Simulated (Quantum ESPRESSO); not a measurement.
# Monolayer ZrBrN: surface electronic structure, part 7 of 7

Aim: the bands that angle-resolved photoemission would see on monolayer ZrBrN, and the vacuum level.

Quantum ESPRESSO 7.5; DFT, PBEsol, plane waves, ultrasoft GBRV pseudopotentials, scalar-relativistic.

So far. Step 2 (The crystal that the slab is cut from): At this level the gap is 1.54 eV on the k-mesh of the self-consistent run, which can miss the band edges.

### 9. Maps in the surface zone

The bands are solved at chosen points on the fixed potential, and their plane-wave coefficients give each state's share by layer.

The input, bands.in:

```
&control
  calculation = 'bands'
  prefix = 'pes'
  outdir = './tmp'
  pseudo_dir = './pp'
  verbosity = 'high'
/
&system
  ibrav = 0
  nat = 6
  ntyp = 3
  ecutwfc = 40.0
  ecutrho = 200.0
  occupations = 'smearing'
  nbnd = 33
  smearing = 'fd'
  degauss = 0.00147
/
&electrons
  conv_thr = 3.6e-08
  mixing_beta = 0.3
  electron_maxstep = 120
  mixing_mode = 'local-TF'
  diago_full_acc = .true.
/
ATOMIC_SPECIES
Br 79.9040 br_pbesol_v1.4.uspp.F.UPF
Zr 91.2240 zr_pbesol_v1.uspp.F.UPF
N 14.0070 n_pbesol_v1.2.uspp.F.UPF
CELL_PARAMETERS angstrom
 3.565302880 0.000000000 0.000000000
 0.000000000 4.073706790 0.000000000
 0.000000000 0.000000000 21.090700000
ATOMIC_POSITIONS crystal
Br 0.500000000 0.500000000 0.640075020
Zr 0.000000000 0.500000000 0.541794220
N 0.000000000 0.000000000 0.513503130
N 0.500000000 0.500000000 0.486496870
Zr 0.500000000 0.000000000 0.458205780
Br 0.000000000 0.000000000 0.359924980
K_POINTS crystal
81
 0.38263010 0.29459460 0.00000000 1
 0.45980130 0.29459460 0.00000000 1
 -0.46302740 0.29459460 0.00000000 1
 -0.38585620 0.29459460 0.00000000 1
 -0.30868500 0.29459460 0.00000000 1
 -0.23151370 0.29459460 0.00000000 1
 ! [... 73 more points ...]
 -0.07717120 0.00000000 0.00000000 1
 0.00000000 0.00000000 0.00000000 1
```

The run is started by

```console
OMP_NUM_THREADS=1 mpirun -n 4 pw.x -nk 4 -in bands.in > bands.out
```

The log of the run:

```text
[banner, memory and clock lines left out]
Program PWSCF v.7.5 starts

          URL

     Atomic positions and unit cell read from directory:
     ./tmp/pes.save/

     Message from routine setup:
     using ibrav=0 with symmetry is DISCOURAGED, use correct ibrav instead

     G-vector sticks info

     bravais-lattice index     =            0
     lattice parameter (alat)  =       6.7374  a.u.
     unit-cell volume          =    2067.1586 (a.u.)^3
     number of atoms/cell      =            6
     number of atomic types    =            3
     number of electrons       =        48.00
     number of Kohn-Sham states=           33
     kinetic-energy cutoff     =      40.0000  Ry
     charge density cutoff     =     200.0000  Ry
     Exchange-correlation= SLA  PW   PSX  PSC
                           (   1   4  10   8   0   0   0)

     celldm(1)=   6.737446  celldm(2)=   0.000000  celldm(3)=   0.000000
     celldm(4)=   0.000000  celldm(5)=   0.000000  celldm(6)=   0.000000

     crystal axes: (cart. coord. in units of alat)
               a(1) = (   1.000000   0.000000   0.000000 )
               a(2) = (   0.000000   1.142598   0.000000 )
               a(3) = (   0.000000   0.000000   5.915542 )

     reciprocal axes: (cart. coord. in units 2 pi/alat)
               b(1) = (  1.000000  0.000000  0.000000 )
               b(2) = (  0.000000  0.875199  0.000000 )
               b(3) = (  0.000000  0.000000  0.169046 )

     PseudoPot. # 1 for Br read from file:
     ./pp/br_pbesol_v1.4.uspp.F.UPF
     Pseudo is Ultrasoft + core correction, Zval =  7.0
     Generated by new atomic code, or converted to UPF format
     Using radial grid of  879 points,  6 beta functions with:
                l(1) =   0
                l(2) =   0
                l(3) =   1
                l(4) =   1
                l(5) =   2
                l(6) =   2
     Q(r) pseudized with  8 coefficients,  rinner =    1.200   1.200   1.200
                                                       1.200   1.200

     PseudoPot. # 2 for Zr read from file:
     ./pp/zr_pbesol_v1.uspp.F.UPF
     Pseudo is Ultrasoft + core correction, Zval = 12.0
     Generated by new atomic code, or converted to UPF format
     Using radial grid of  887 points,  6 beta functions with:
                l(1) =   0
                l(2) =   0
                l(3) =   1
                l(4) =   1
                l(5) =   2
                l(6) =   2
     Q(r) pseudized with  6 coefficients,  rinner =    1.200   1.200   1.200
                                                       1.200   1.200

     PseudoPot. # 3 for N  read from file:
     ./pp/n_pbesol_v1.2.uspp.F.UPF
     Pseudo is Ultrasoft + core correction, Zval =  5.0
     Generated by new atomic code, or converted to UPF format
     Using radial grid of  729 points,  4 beta functions with:
                l(1) =   0
                l(2) =   0
                l(3) =   1
                l(4) =   1
     Q(r) pseudized with  8 coefficients,  rinner =    0.900   0.900   0.900

     atomic species   valence    mass     pseudopotential
     Br                7.00    79.90400     Br( 1.00)
     Zr               12.00    91.22400     Zr( 1.00)
     N                 5.00    14.00700     N ( 1.00)

      8 Sym. Ops., with inversion, found ( 4 have fractional translation)

                                    s                        frac. trans.

      isym =  1     identity

 cryst.   s( 1) = (     1          0          0      )
                  (     0          1          0      )
                  (     0          0          1      )

 cart.    s( 1) = (  1.0000000  0.0000000  0.0000000 )
                  (  0.0000000  1.0000000  0.0000000 )
                  (  0.0000000  0.0000000  1.0000000 )

      isym =  2     180 deg rotation - cart. axis [0,0,1]

 cryst.   s( 2) = (    -1          0          0      )
                  (     0         -1          0      )
                  (     0          0          1      )

 cart.    s( 2) = ( -1.0000000  0.0000000  0.0000000 )
                  (  0.0000000 -1.0000000  0.0000000 )
                  (  0.0000000  0.0000000  1.0000000 )

      isym =  3     180 deg rotation - cart. axis [0,1,0]

 cryst.   s( 3) = (    -1          0          0      )    f =(  0.5000000 )
                  (     0          1          0      )       (  0.5000000 )
                  (     0          0         -1      )       (  0.0000000 )

 cart.    s( 3) = ( -1.0000000  0.0000000  0.0000000 )    f =(  0.5000000 )
                  (  0.0000000  1.0000000  0.0000000 )       (  0.5712988 )
                  (  0.0000000  0.0000000 -1.0000000 )       (  0.0000000 )

      isym =  4     180 deg rotation - cart. axis [1,0,0]

 cryst.   s( 4) = (     1          0          0      )    f =(  0.5000000 )
                  (     0         -1          0      )       (  0.5000000 )
                  (     0          0         -1      )       (  0.0000000 )

 cart.    s( 4) = (  1.0000000  0.0000000  0.0000000 )    f =(  0.5000000 )
                  (  0.0000000 -1.0000000  0.0000000 )       (  0.5712988 )
                  (  0.0000000  0.0000000 -1.0000000 )       (  0.0000000 )

      isym =  5     inversion

 cryst.   s( 5) = (    -1          0          0      )    f =(  0.5000000 )
                  (     0         -1          0      )       (  0.5000000 )
                  (     0          0         -1      )       (  0.0000000 )

 cart.    s( 5) = ( -1.0000000  0.0000000  0.0000000 )    f =(  0.5000000 )
                  (  0.0000000 -1.0000000  0.0000000 )       (  0.5712988 )
                  (  0.0000000  0.0000000 -1.0000000 )       (  0.0000000 )

      isym =  6     inv. 180 deg rotation - cart. axis [0,0,1]

 cryst.   s( 6) = (     1          0          0      )    f =(  0.5000000 )
                  (     0          1          0      )       (  0.5000000 )
                  (     0          0         -1      )       (  0.0000000 )

 cart.    s( 6) = (  1.0000000  0.0000000  0.0000000 )    f =(  0.5000000 )
                  (  0.0000000  1.0000000  0.0000000 )       (  0.5712988 )
                  (  0.0000000  0.0000000 -1.0000000 )       (  0.0000000 )

      isym =  7     inv. 180 deg rotation - cart. axis [0,1,0]

 cryst.   s( 7) = (     1          0          0      )
                  (     0         -1          0      )
                  (     0          0          1      )

 cart.    s( 7) = (  1.0000000  0.0000000  0.0000000 )
                  (  0.0000000 -1.0000000  0.0000000 )
                  (  0.0000000  0.0000000  1.0000000 )

      isym =  8     inv. 180 deg rotation - cart. axis [1,0,0]

 cryst.   s( 8) = (    -1          0          0      )
[...]
-3.8943  -3.8796  -3.5766  -3.3238  -2.5648  -2.5466  -1.8200  -1.6647
     2.0813   2.0822   2.4313   2.4974   3.4574   3.5010   4.4531   4.6693
     6.0187

          k =-0.4630 0.2578 0.0000 (  8855 PWs)   bands (ev):

   -49.0808 -49.0732 -27.6918 -27.6896 -27.2926 -27.2599 -27.0821 -27.0740
   -14.8334 -14.8297 -13.3156 -13.2737  -5.3870  -5.3258  -4.4447  -4.4193
    -3.8890  -3.8743  -3.5696  -3.3361  -2.5624  -2.5457  -1.8125  -1.6690
     2.0827   2.0834   2.4330   2.4932   3.4587   3.4986   4.4570   4.6578
     6.0192

          k =-0.3859 0.2578 0.0000 (  8822 PWs)   bands (ev):

   -49.0903 -49.0674 -27.6703 -27.6611 -27.3321 -27.2388 -27.0762 -27.0598
   -14.8620 -14.8548 -13.4000 -13.2777  -5.3511  -5.1449  -4.3657  -4.2744
    -4.0697  -4.0596  -3.7170  -3.0427  -2.6473  -2.6006  -1.9886  -1.6339
     2.0376   2.0579   2.3731   2.6244   3.4184   3.5720   4.5323   4.9242
     6.1182

          k =-0.3087 0.2578 0.0000 (  8822 PWs)   bands (ev):

[...]
6.2454

          k =-0.2315 0.2578 0.0000 (  8835 PWs)   bands (ev):

[...]
5.9779

          k =-0.1543 0.2578 0.0000 (  8820 PWs)   bands (ev):

[...]
5.5607

          k =-0.0772 0.2578 0.0000 (  8825 PWs)   bands (ev):

[...]
5.4471

          k = 0.0000 0.2578 0.0000 (  8832 PWs)   bands (ev):

[...]
5.5904

          k = 0.3826 0.3350 0.0000 (  8853 PWs)   bands (ev):

[...]
6.1988

          k = 0.4598 0.3350 0.0000 (  8843 PWs)   bands (ev):

[...]
6.1115

          k =-0.4630 0.3350 0.0000 (  8837 PWs)   bands (ev):

[...]
6.1119

          k =-0.3859 0.3350 0.0000 (  8854 PWs)   bands (ev):

[...]
6.1926

          k =-0.3087 0.3350 0.0000 (  8836 PWs)   bands (ev):

[...]
6.3069

          k =-0.2315 0.3350 0.0000 (  8834 PWs)   bands (ev):

[...]
6.0578

          k =-0.1543 0.3350 0.0000 (  8820 PWs)   bands (ev):

[...]
5.6563

          k =-0.0772 0.3350 0.0000 (  8826 PWs)   bands (ev):

[...]
k = 0.0000 0.3350 0.0000 (  8808 PWs)   bands (ev):

[...]
k = 0.3826 0.4122 0.0000 (  8853 PWs)   bands (ev):

[...]
k = 0.4598 0.4122 0.0000 (  8856 PWs)   bands (ev):

[...]
k =-0.4630 0.4122 0.0000 (  8859 PWs)   bands (ev):

[...]
k =-0.3859 0.4122 0.0000 (  8855 PWs)   bands (ev):

[...]
k =-0.3087 0.4122 0.0000 (  8846 PWs)   bands (ev):

[...]
k =-0.2315 0.4122 0.0000 (  8823 PWs)   bands (ev):

[...]
k =-0.1543 0.4122 0.0000 (  8810 PWs)   bands (ev):

[...]
k =-0.0772 0.4122 0.0000 (  8820 PWs)   bands (ev):

[...]
k = 0.0000 0.4122 0.0000 (  8830 PWs)   bands (ev):

[...]
k = 0.3826-0.3859 0.0000 (  8852 PWs)   bands (ev):

[...]
k = 0.4598-0.3859 0.0000 (  8844 PWs)   bands (ev):

[...]
k =-0.4630-0.3859 0.0000 (  8848 PWs)   bands (ev):

[...]
k =-0.3859-0.3859 0.0000 (  8856 PWs)   bands (ev):

[...]
k =-0.3087-0.3859 0.0000 (  8828 PWs)   bands (ev):

[...]
k =-0.2315-0.3859 0.0000 (  8824 PWs)   bands (ev):

[...]
k =-0.1543-0.3859 0.0000 (  8819 PWs)   bands (ev):

[...]
k =-0.0772-0.3859 0.0000 (  8826 PWs)   bands (ev):

[...]
k = 0.0000-0.3859 0.0000 (  8816 PWs)   bands (ev):

[...]
k = 0.3826-0.3087 0.0000 (  8848 PWs)   bands (ev):

[...]
k = 0.4598-0.3087 0.0000 (  8852 PWs)   bands (ev):

[...]
k =-0.4630-0.3087 0.0000 (  8855 PWs)   bands (ev):

[...]
k =-0.3859-0.3087 0.0000 (  8846 PWs)   bands (ev):

[...]
k =-0.3087-0.3087 0.0000 (  8826 PWs)   bands (ev):

[...]
k =-0.2315-0.3087 0.0000 (  8831 PWs)   bands (ev):

[...]
k =-0.1543-0.3087 0.0000 (  8834 PWs)   bands (ev):

[...]
k =-0.0772-0.3087 0.0000 (  8825 PWs)   bands (ev):

[...]
k = 0.0000-0.3087 0.0000 (  8816 PWs)   bands (ev):

[...]
k = 0.3826-0.2315 0.0000 (  8806 PWs)   bands (ev):

[...]
k = 0.4598-0.2315 0.0000 (  8831 PWs)   bands (ev):

[...]
k =-0.4630-0.2315 0.0000 (  8833 PWs)   bands (ev):

[...]
k =-0.3859-0.2315 0.0000 (  8808 PWs)   bands (ev):

[...]
k =-0.3087-0.2315 0.0000 (  8812 PWs)   bands (ev):

[...]
k =-0.2315-0.2315 0.0000 (  8835 PWs)   bands (ev):

[...]
k = 0.0000-0.2315 0.0000 (  8812 PWs)   bands (ev):

[...]
k = 0.3826-0.1543 0.0000 (  8830 PWs)   bands (ev):

[...]
k = 0.4598-0.1543 0.0000 (  8832 PWs)   bands (ev):

[...]
k =-0.1543-0.1543 0.0000 (  8826 PWs)   bands (ev):

[...]
k =-0.0772-0.1543 0.0000 (  8830 PWs)   bands (ev):

[...]
k = 0.0000-0.1543 0.0000 (  8841 PWs)   bands (ev):

[...]
k = 0.3826-0.0772 0.0000 (  8827 PWs)   bands (ev):

[...]
k = 0.4598-0.0772 0.0000 (  8835 PWs)   bands (ev):

[...]
k =-0.4630-0.0772 0.0000 (  8841 PWs)   bands (ev):

[...]
k =-0.3859-0.0772 0.0000 (  8828 PWs)   bands (ev):

[...]
k =-0.3087-0.0772 0.0000 (  8823 PWs)   bands (ev):

[...]
k =-0.2315-0.0772 0.0000 (  8801 PWs)   bands (ev):

[...]
k =-0.1543-0.0772 0.0000 (  8834 PWs)   bands (ev):

[...]
k =-0.0772-0.0772 0.0000 (  8840 PWs)   bands (ev):

[...]
k = 0.0000-0.0772 0.0000 (  8855 PWs)   bands (ev):

[...]
k = 0.3826 0.0000 0.0000 (  8842 PWs)   bands (ev):

[...]
k = 0.4598 0.0000 0.0000 (  8846 PWs)   bands (ev):

[...]
5.7727

          k =-0.4630 0.0000 0.0000 (  8826 PWs)   bands (ev):

[...]
5.7710

          k =-0.3859 0.0000 0.0000 (  8842 PWs)   bands (ev):

[...]
5.9958

          k =-0.3087 0.0000 0.0000 (  8832 PWs)   bands (ev):

[...]
5.4189

          k =-0.2315 0.0000 0.0000 (  8820 PWs)   bands (ev):

[...]
4.9482

          k =-0.1543 0.0000 0.0000 (  8819 PWs)   bands (ev):

[...]
5.0743

          k =-0.0772 0.0000 0.0000 (  8839 PWs)   bands (ev):

   -49.1470 -49.0423 -27.5220 -27.4400 -27.3091 -27.1514 -27.0446 -27.0114
   -15.3146 -15.1609 -14.1766 -13.9013  -5.4656  -4.6415  -4.6044  -4.5974
    -3.3366  -2.9534  -2.8994  -2.6055  -2.4144  -2.2803  -1.7171  -1.2023
     0.9947   2.3792   2.4530   3.3667   3.4672   3.8883   4.4407   4.4720
     5.1050

          k = 0.0000 0.0000 0.0000 (  8843 PWs)   bands (ev):

   -49.1495 -49.0417 -27.5218 -27.4470 -27.2797 -27.1636 -27.0399 -26.9960
   -15.3520 -15.1815 -14.1816 -13.9096  -5.5480  -4.6410  -4.6092  -4.5899
    -3.2791  -3.0614  -2.9618  -2.5897  -2.4267  -2.0474  -1.5103  -1.0077
     0.7863   2.2259   2.2975   3.4059   3.4591   3.7619   4.4533   4.6204
     5.0512

     XML data file, pseudopotentials, collected wavefunctions

                                        0.00s GPU  (    1833 calls)
```

Run time: 77 s. Hardware: 4 MPI ranks of AMD EPYC 9R14 (Zen 4), shared host; 5.1 min of CPU time.

A(k, E = -0.30 eV), top over kx and ky. Zero: valence-band maximum; centre [0, 0, 0]; axes [1, 0, 0], [0, 1, 0].

Ten even steps from '0' (0.008 eV⁻¹) to '9' (0.161 eV⁻¹):
```
10010001210001001
00000001110000000
00000001110000000
00000001110000000
00000001110000000
21121001210012112
21122126862122112
11111139693111111
21122239993222112
11111139693111111
21122126862122112
21121001210012112
00000001110000000
00000001110000000
00000001110000000
00000001110000000
10010001210001001
```
Columns: kx (Å⁻¹) from -1.09 to 1.09; rows upwards: ky (Å⁻¹) from -1.09 to 1.09.

A(k, E = -0.80 eV), top over kx and ky. Zero: valence-band maximum; centre [0, 0, 0]; axes [1, 0, 0], [0, 1, 0].

Ten even steps from '_' (0.02 eV⁻¹) to '@' (1.98 eV⁻¹):
```
__....__..______==______..__....__
________________::________________
________________::________________
________________::________________
________________::________________
__....____....::##::....____....__
__::::__________++__________::::__
::----::....__@@..@@__....::----::
--::::--==@@__::__::__@@==--::::--
::----::....__@@..@@__....::----::
__::::__________++__________::::__
__....____....::##::....____....__
________________::________________
________________::________________
________________::________________
________________::________________
__....__..______==______..__....__
```
Columns: kx (Å⁻¹) from -1.09 to 1.09; rows upwards: ky (Å⁻¹) from -1.09 to 1.09.

Levels are drawn here with a half width of 0.05 eV, so heights of A(k,E) don't compare between steps with other widths.

In the map at -0.30 eV the intensity peaks 0.14 Å⁻¹ from the map's centre (the map runs past the first zone), and 10 % of the points pass 30 % of that peak; the grid step of 0.14 Å⁻¹ is coarse against sharp contours.

### 10. Results

| Quantity | Value |
| --- | --- |
| ionisation potential | 6.36 eV |
| electron affinity (Kohn–Sham) | 4.56 eV |

What this shows: The valence top of monolayer ZrBrN lies 6.36 eV below the vacuum and the lowest empty level 4.56 eV. The gap on the path is direct at Γ. The scalar-relativistic gap is 0.25 eV wider than in the crystal as given, the usual direction, since the bands that disperse along the stacking narrow in few sheets; relaxation of the sheet may add to it. At 21.2 eV the valence spectrum has its highest listed peaks within 10.8 eV at 1.6 eV (Br 4p) and 3.4 eV (mixed, Br 4p leading). At 1486.7 eV the valence spectrum has its highest listed peak within 13 eV at 1.6 eV (Br 4p), and the deeper Zr 4p line at 26.3 eV is higher still (without the spin–orbit splitting that a measurement shows). The shell named is the one with most of the intensity, cross sections included, not always the one with most states there. In the main run, from 1486.7 eV towards hard X-rays the Br 4s share grows by 19 points, as its cross section falls more slowly with photon energy than those of the shells it gains on. The affinity uses the Kohn–Sham gap, which is too small, so the true affinity is lower and the true ionisation potential usually higher.

[Logs are printed without paths, hosts, clocks, repeated set-up lines and the standing remarks that a program may print on its own settings, such as how far it seeks lower states.]

[Hosts, paths, dates, database ids (printed as entryN), source tags and the programs' standing remarks are cut or masked in the printed files.]

[Maps of the electrostatic potential energy from the unnamed code leave out the sawtooth potential of an applied field or a dipole correction, so their vacuum need not be flat; work functions include it.]
